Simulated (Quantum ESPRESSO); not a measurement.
# LiF (Griceite): electronic free energy of the static lattice less the lowest against volume, fitted and tested on a withheld row

System: LiF (Griceite), 1 Li and 1 F in the cell, space group Fm-3m. From the study “LiF (Griceite): the optical phonon under strain”.

Method: DFT LDA, scalar-relativistic, plane waves, PseudoDojo norm-conserving pseudopotentials (Quantum ESPRESSO 7.5). Settings shared by all rows: cutoff 92 Ry, 12×12×12 k-mesh, fixed occupations, SCF threshold 1.00e-12 Ry. Runs of the series that gave no result are left out: uni0.01-ph (refused).

Each row is one run; the cell is scaled evenly and the fractional positions agree within 0.0002.

Computed values, one withheld (times on 4 MPI ranks of AMD EPYC 9R14 (Zen 4), shared host):

```tsv
volume (Å³/atom)	electronic free energy of the static lattice less the lowest (meV/atom)	time
6.9964	8.132	2.6 s
7.2197	?	2.8 s
7.4429	0.000	2.6 s
7.6662	1.722	3.6 s
7.8895	6.560	3.6 s
```

Choose a law, fit it, and give the withheld electronic free energy of the static lattice less the lowest (volume = 7.2197 Å³/atom).

**Law.** Energy against volume follows the Birch–Murnaghan form, which is a polynomial in the Eulerian strain: second order (which fixes B′ at 4), a parabola in t = (V/7.4429)^(−2/3) − 1. In symbols, E = c0 + c1 t + c2 t², with electronic free energy of the static lattice less the lowest in meV/atom.

**Fit.** Least squares on 4 rows gives c0 = 0.0061615, c1 = 1.32913 and c2 = 4551.33.

```tsv
volume (Å³/atom)	t	computed	fit	computed − fit
6.9964	0.042106	8.132	8.1311	0.0009
7.4429	0	0.000	0.0062	-0.0062
7.6662	-0.019514	1.722	1.7134	0.0086
7.8895	-0.038103	6.560	6.5634	-0.0034
```

The slope vanishes at t = -1.46e-4, so the minimum lies at V = 7.4429 × (1 + t)^(−3/2) = 7.445 Å³/atom. There B = V d²E/dV² = (4/9)(1 + t)² (d²E/dt²) / V = 87 GPa.

**Prediction.** At volume = 7.2197 Å³/atom, t = 0.020506, so the law predicts 1.9471 meV/atom. The computed value is 1.927 meV/atom, 0.0201 below the prediction. The row lies between fitted rows, so this is an interpolation.

[Host names and launcher messages were left out of these logs when they were recorded.]

[Logs are printed without paths, hosts, clocks, repeated set-up lines and the standing remarks that a program may print on its own settings, such as how far it seeks lower states.]

[Hosts, paths, dates, database ids (printed as entryN), source tags and the programs' standing remarks are cut or masked in the printed files.]
